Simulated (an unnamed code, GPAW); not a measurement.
# Polarisability and absorbance of two-dimensional PtS2 (model structure)

Aim: how much light one layer of PtS2 (model structure) absorbs, and at which energies. The structure is a model built here, which may or may not match a known phase. The cell is first relaxed with the unnamed code.

Calculated with GPAW 26.7.0; DFT, revPBE, plane-wave PAW (GPAW data sets), scalar-relativistic, RPA, optical limit.

Report form: the programs' logs are mostly left out.

## Step 1: The structure

The cell holds 3 atoms: 1 Pt and 2 S. Its edges and angles: a = 3.457 Å, b = 3.457 Å, c = 28.499 Å, α = 90.0°, β = 90.0°, γ = 120.0°. All Se replaced by S in a single layer of PtSe2. Vacuum lies along c. The height across the vacuum is the one that the program set for its solve, not the one typed.

## Step 2: Relaxation

Spectra hang on bond lengths, so the cell is first brought to its minimum.

This step: DFT, revPBE, plane-wave PAW, default files, scalar-relativistic, relaxation (unnamed code).

Contents of input.yaml:

```yaml
crystal:
  lattice:
    - [3.4565851068, -2.9e-09, 0.0]
    - [-1.7282925509, 2.9934905142, 0.0]
    - [0.0, 0.0, 18.531]
  atoms:
    - { symbol: Pt, position: [0.3333333333, 0.6666666667, 0.5] }
    - { symbol: S, position: [0.0, 0.0, 0.5633871] }
    - { symbol: S, position: [0.6666666667, 0.3333333333, 0.4366129] }
  periodic: [true, true, false]
kpoints:
  mp_grid: { grid: [7, 7, 1] }
scf:
  occupations: { method: fermi_dirac, width: 0.05 }
hamiltonian:
  xc: revpbe
output:
  forces: true
  stress: true
relax:
  f_tol: 0.02
  max_steps: 50
  cell: {}
```

Launch:

```bash
$ dft run input.yaml --threads 1 --pin off --max-ram 4096MiB --backend cpu --events-out ev --progress --plain --runs-dir out
```

It took 13 s on 1 thread of Arm Neoverse V2, shared host; peak memory 0.45 GiB.

With the open boundary the program solves in a cell lengthened to 28.5 Å along the normal; volumes below are of that cell.

Relaxation path:

```
step  energy less that of the first step (eV)  largest force component (eV/Å)  volume (Å³)
   1                                   0.0000                          1.9572       294.88
   2                                  -0.3593                          0.0692       313.13
   3                                  -0.3655                          0.0244       318.69
   4                                  -0.3655                          0.0044       318.74
  5*                                  -0.3664                          0.0039       318.74
```

Relaxation steps marked * repeat the geometry before them on a plane-wave basis chosen anew for their cell, so energy and pressure can jump there.

Forces are held to the 12 operations that the run works with; a distortion that breaks them can't arise in this run.

| cell as run | before | after | change |
| --- | --- | --- | --- |
| a (Å) | 3.457 | 3.594 | +4.0 % |
| b (Å) | 3.457 | 3.594 | +4.0 % |

The atoms that moved most (Å, along periodic axes as changes of fractional coordinates times the final cell, across vacuum about the mean position):

```
atom     dx     dy      dz  length
  S2  0.000  0.000   0.055   0.055
  S3  0.000  0.000  -0.055   0.055
```

Final coordinates:

```xyz
3
Lattice="3.5937 0.0000 0.0000 -1.7968 3.1122 0.0000 0.0000 0.0000 28.4985" Properties=species:S:1:pos:R:3
Pt    0.0000    2.0748    9.2655
S     0.0000    0.0000   10.4950
S     1.7968    1.0374    8.0360
```

The relaxation ends with a largest force component of 0.0039 eV/Å.

## Step 3: Ground state

The self-consistent density comes first; it also tells whether there is a gap, which decides the occupations and the need for a Drude term.

This step: DFT, revPBE, plane-wave PAW (GPAW data sets), scalar-relativistic, ground state (GPAW 26.7.0).

The cell differs from the one that the last finished run ended in (c 28.499 → 18.531 Å).

Contents of gs.py:

```python
from ase import Atoms
from ase.dft.bandgap import bandgap
from gpaw import GPAW, PW, FermiDirac

atoms = Atoms(['Pt', 'S', 'S'],
              cell=[[3.593691691818, -0.000000003001, 0.000000000000],
                    [-1.796845843310, 3.112228299984, 0.000000000000],
                    [0.000000000000, 0.000000000000, 18.531000000000]],
              scaled_positions=[[0.333333333333, 0.666666666667, 0.500000000000],
                                [0.000000000000, 0.000000000000, 0.566348532300],
                                [0.666666666667, 0.333333333333, 0.433651467700]],
              pbc=[True, True, False])
atoms.calc = GPAW(mode=PW(450), xc='revPBE', kpts={'size': (7, 7, 1), 'gamma': True},
                  occupations=FermiDirac(0.05), maxiter=150, txt='gs.txt')
print('energy (eV)', atoms.get_potential_energy())
print('Fermi level (eV)', atoms.calc.get_fermi_level())
print('valence electrons', atoms.calc.get_number_of_electrons())
print('gap (eV)', bandgap(atoms.calc, output=None)[0])
print('direct gap (eV)', bandgap(atoms.calc, direct=True, output=None)[0])
atoms.calc.write('gs.gpw')
```

Launch:

```bash
$ OMP_NUM_THREADS=1 python gs.py
```

Numbers from this step:

| Quantity | Value |
| --- | --- |
| energy | -14.64 eV |
| Fermi energy | -1.955 eV |
| gap on the k-mesh | 1.872 eV |
| direct gap on the mesh | 1.999 eV |
| electrons | 28 |

There is a gap, 1.87 eV on this mesh (points off the mesh can give less), so no carriers' term is needed.

## Step 4: Bands for the response

At the fixed density, many empty bands are solved on the mesh of the response, since the spectrum sums over them.

This step: DFT, revPBE, plane-wave PAW (GPAW data sets), scalar-relativistic, bands at fixed density (GPAW 26.7.0).

Contents of nscf.py:

```python
from ase.dft.bandgap import bandgap
from gpaw import GPAW, FermiDirac

calc = GPAW('gs.gpw').fixed_density(kpts={'size': (18, 18, 1), 'gamma': True}, nbands=56, convergence={'bands': 50},
                                    occupations=FermiDirac(0.001), txt='nscf.txt')
print('gap (eV)', bandgap(calc, output=None)[0])
print('direct gap (eV)', bandgap(calc, direct=True, output=None)[0])
print('top band over the Fermi level (eV)', min(calc.get_eigenvalues(kpt=k)[49] for k in range(len(calc.get_ibz_k_points()))) - calc.get_fermi_level())
calc.write('full.gpw', mode='all')
```

Launch:

```bash
$ OMP_NUM_THREADS=1 python nscf.py
```

This step gave:

- gap on the k-mesh: 1.753 eV
- direct gap on the mesh: 1.860 eV

## Step 5: Dielectric function, RPA

Local fields let the induced charge screen the field inside the cell, which as a rule lowers ε, most along directions where the density is uneven.

This step: DFT, revPBE, plane-wave PAW (GPAW data sets), scalar-relativistic, RPA, optical limit (GPAW 26.7.0).

Contents of df.py:

```python
from gpaw.response.df import DielectricFunction

df = DielectricFunction('full.gpw', frequencies={'type': 'nonlinear', 'domega0': 0.03, 'omega2': 8},
                        ecut=30,
                        eta=0.15,
                        nbands=50,
                        truncation='2D',
                        txt='df.txt')
for direction in ['x', 'z']:
    df.get_polarizability(xc='RPA', direction=direction, filename=f'df_{direction}.csv')
```

Launch:

```bash
$ OMP_NUM_THREADS=1 python df.py
```

Read-outs, printed or worked out from the files:

| Item | Value |
| --- | --- |
| static polarisability along x | 5.393 Å |
| strongest absorbance peak | 7.077 eV |
| peak absorbance | 14.37 % |

Some rows of df_x.csv (energy; Re and Im without local fields; Re and Im with them):

```text
0.000000, 5.936291, 0.000000, 5.393120, -0.000000
0.460735, 6.100031, 0.112770, 5.537978, 0.099688
0.943989, 6.720522, 0.305073, 6.085639, 0.268655
1.451455, 8.446676, 0.929361, 7.600131, 0.810787
1.984998, 11.435395, 8.566736, 10.343947, 7.347810
2.546682, 1.753062, 8.532485, 1.783749, 7.535358
3.138794, -0.526282, 6.624537, 0.044370, 6.134357
3.763875, -0.987850, 4.429946, -0.716869, 4.303850
4.424758, -1.385393, 2.807794, -1.246617, 2.841180
5.124608, 0.041977, 1.495689, 0.019118, 1.506960
5.866977, 0.656488, 1.627467, 0.453177, 1.580430
6.655862, 1.252348, 3.366050, 1.196342, 3.103135
7.495775, -1.204225, 2.901223, -1.180494, 2.784318
8.391833, -1.116993, 1.426241, -1.196397, 1.293868
9.349861, -0.556837, 0.862958, -0.671729, 0.717429
10.376517, -0.207866, 1.214441, -0.291821, 0.916467
11.479449, -0.101704, 1.525447, -0.074858, 1.063418
12.667487, -0.927703, 1.415119, -0.623980, 1.197218
13.950874, -0.952152, 0.957576, -0.730606, 0.744542
15.341572, -0.950991, 0.575241, -0.557575, 0.579439
16.853625, -0.761877, 0.324999, -0.589379, 0.466724
```

Values under the direct gap are tails of Lorentzian lines. Table of absorbance of the free sheet, E ∥ x by photon energy; read off at these points:

photon energy (eV), absorbance of the free sheet, E ∥ x (%) and a bar:
```
      0.0        0.0 
      1.0        0.2 
      2.0        8.9 ###################
      2.3       12.2 ##########################
      3.0       11.1 #######################
      4.0        8.7 ##################
      5.0        4.6 ##########
      6.0        5.6 ############
      7.0       14.2 ##############################
      8.0        8.4 ##################
      9.0        4.7 ##########
     10.0        5.5 ############
     11.0        6.4 ##############
     12.0        9.2 ####################
     12.2        9.4 ####################
     13.0        8.4 ##################
     14.0        6.2 #############
     15.0        5.2 ###########
     16.0        5.3 ###########
     17.0        4.8 ##########
     18.0        3.7 ########
```

The Im polarisability per area has structure finer than the step of the table below, so its rows give means over 1 eV, whole bins alone (the curve runs from 0 to 18.2 eV). Peaks (eV: height): E ∥ x 2.2: 9.73, 7.0: 3.76; E ∥ z 4.3: 0.0717, 6.6: 0.142, 13.1: 0.224, 14.5: 0.234.

Values under the direct gap are tails of Lorentzian lines. The Im polarisability per area by photon energy; means over each step:

| photon energy (eV) | E ∥ x (Å) | E ∥ z (Å) |
| --- | --- | --- |
| 1 | 0.363 | 0.00200 |
| 2 | 6.08 | 0.0236 |
| 3 | 6.27 | 0.0492 |
| 4 | 3.73 | 0.0591 |
| 5 | 1.72 | 0.0204 |
| 6 | 1.82 | 0.0643 |
| 7 | 3.32 | 0.110 |
| 8 | 1.92 | 0.116 |
| 9 | 0.920 | 0.121 |
| 10 | 0.848 | 0.108 |
| 11 | 0.955 | 0.125 |
| 12 | 1.28 | 0.131 |
| 13 | 1.10 | 0.195 |
| 14 | 0.711 | 0.206 |
| 15 | 0.577 | 0.201 |
| 16 | 0.554 | 0.182 |
| 17 | 0.467 | 0.240 |

Re polarisability per area against photon energy:

```csv
photon energy (eV),E ∥ x (Å),E ∥ z (Å)
0,5.39,0.346
1,6.19,0.352
2,10.1,0.378
3,0.524,0.344
4,-0.820,0.345
5,-0.193,0.339
6,0.685,0.420
7,0.0229,0.337
8,-1.62,0.357
9,-0.956,0.346
10,-0.316,0.331
11,-0.203,0.358
12,-0.289,0.375
13,-0.736,0.391
14,-0.738,0.373
15,-0.576,0.332
16,-0.579,0.369
17,-0.579,0.420
18,-0.561,0.379
```

## Step 6: What came out

```
static polarisability along x : 5.39 Å
strongest absorbance peak     : 7.08 eV
peak absorbance               : 14.4 %
```

At this level (revPBE, RPA) the PtS2 sheet has a static in-plane polarisability of 5.39 Å and absorbs 12.2 % of green light at normal incidence. In the base run the highest peak of the absorbance is 14.4 % of normally incident light, at 7.08 eV (E ∥ x, up to 18 eV). On the mesh the gap is 1.75 eV and the least direct gap 1.86 eV, so on this mesh the band edges lie at different points. Excitons and phonon-assisted transitions are missing; revPBE gaps are as a rule too small, which pulls the onset down and the polarisability up. Spin-orbit coupling is left out although heavy atoms are present. The sum runs over mesh points, so small or evenly spaced maxima can still be ripples of the mesh. The curves end at 18 eV, about where the summed bands run out. GPAW gives the polarisability directly, with the Coulomb interaction cut off across the sheet. In this version of GPAW the matrix elements of the optical limit are incomplete, which can lower ε − 1 by up to a tenth where first-row anions or d states rule, and shift it by more in d metals.

[Machine, clock and banner lines and Python warnings are left out of the logs.]

[Logs are printed without paths, hosts, clocks, repeated set-up lines and the standing remarks that a program may print on its own settings, such as how far it seeks lower states.]

[Hosts, paths, dates, database ids (printed as entryN), source tags and the programs' standing remarks are cut or masked in the printed files.]
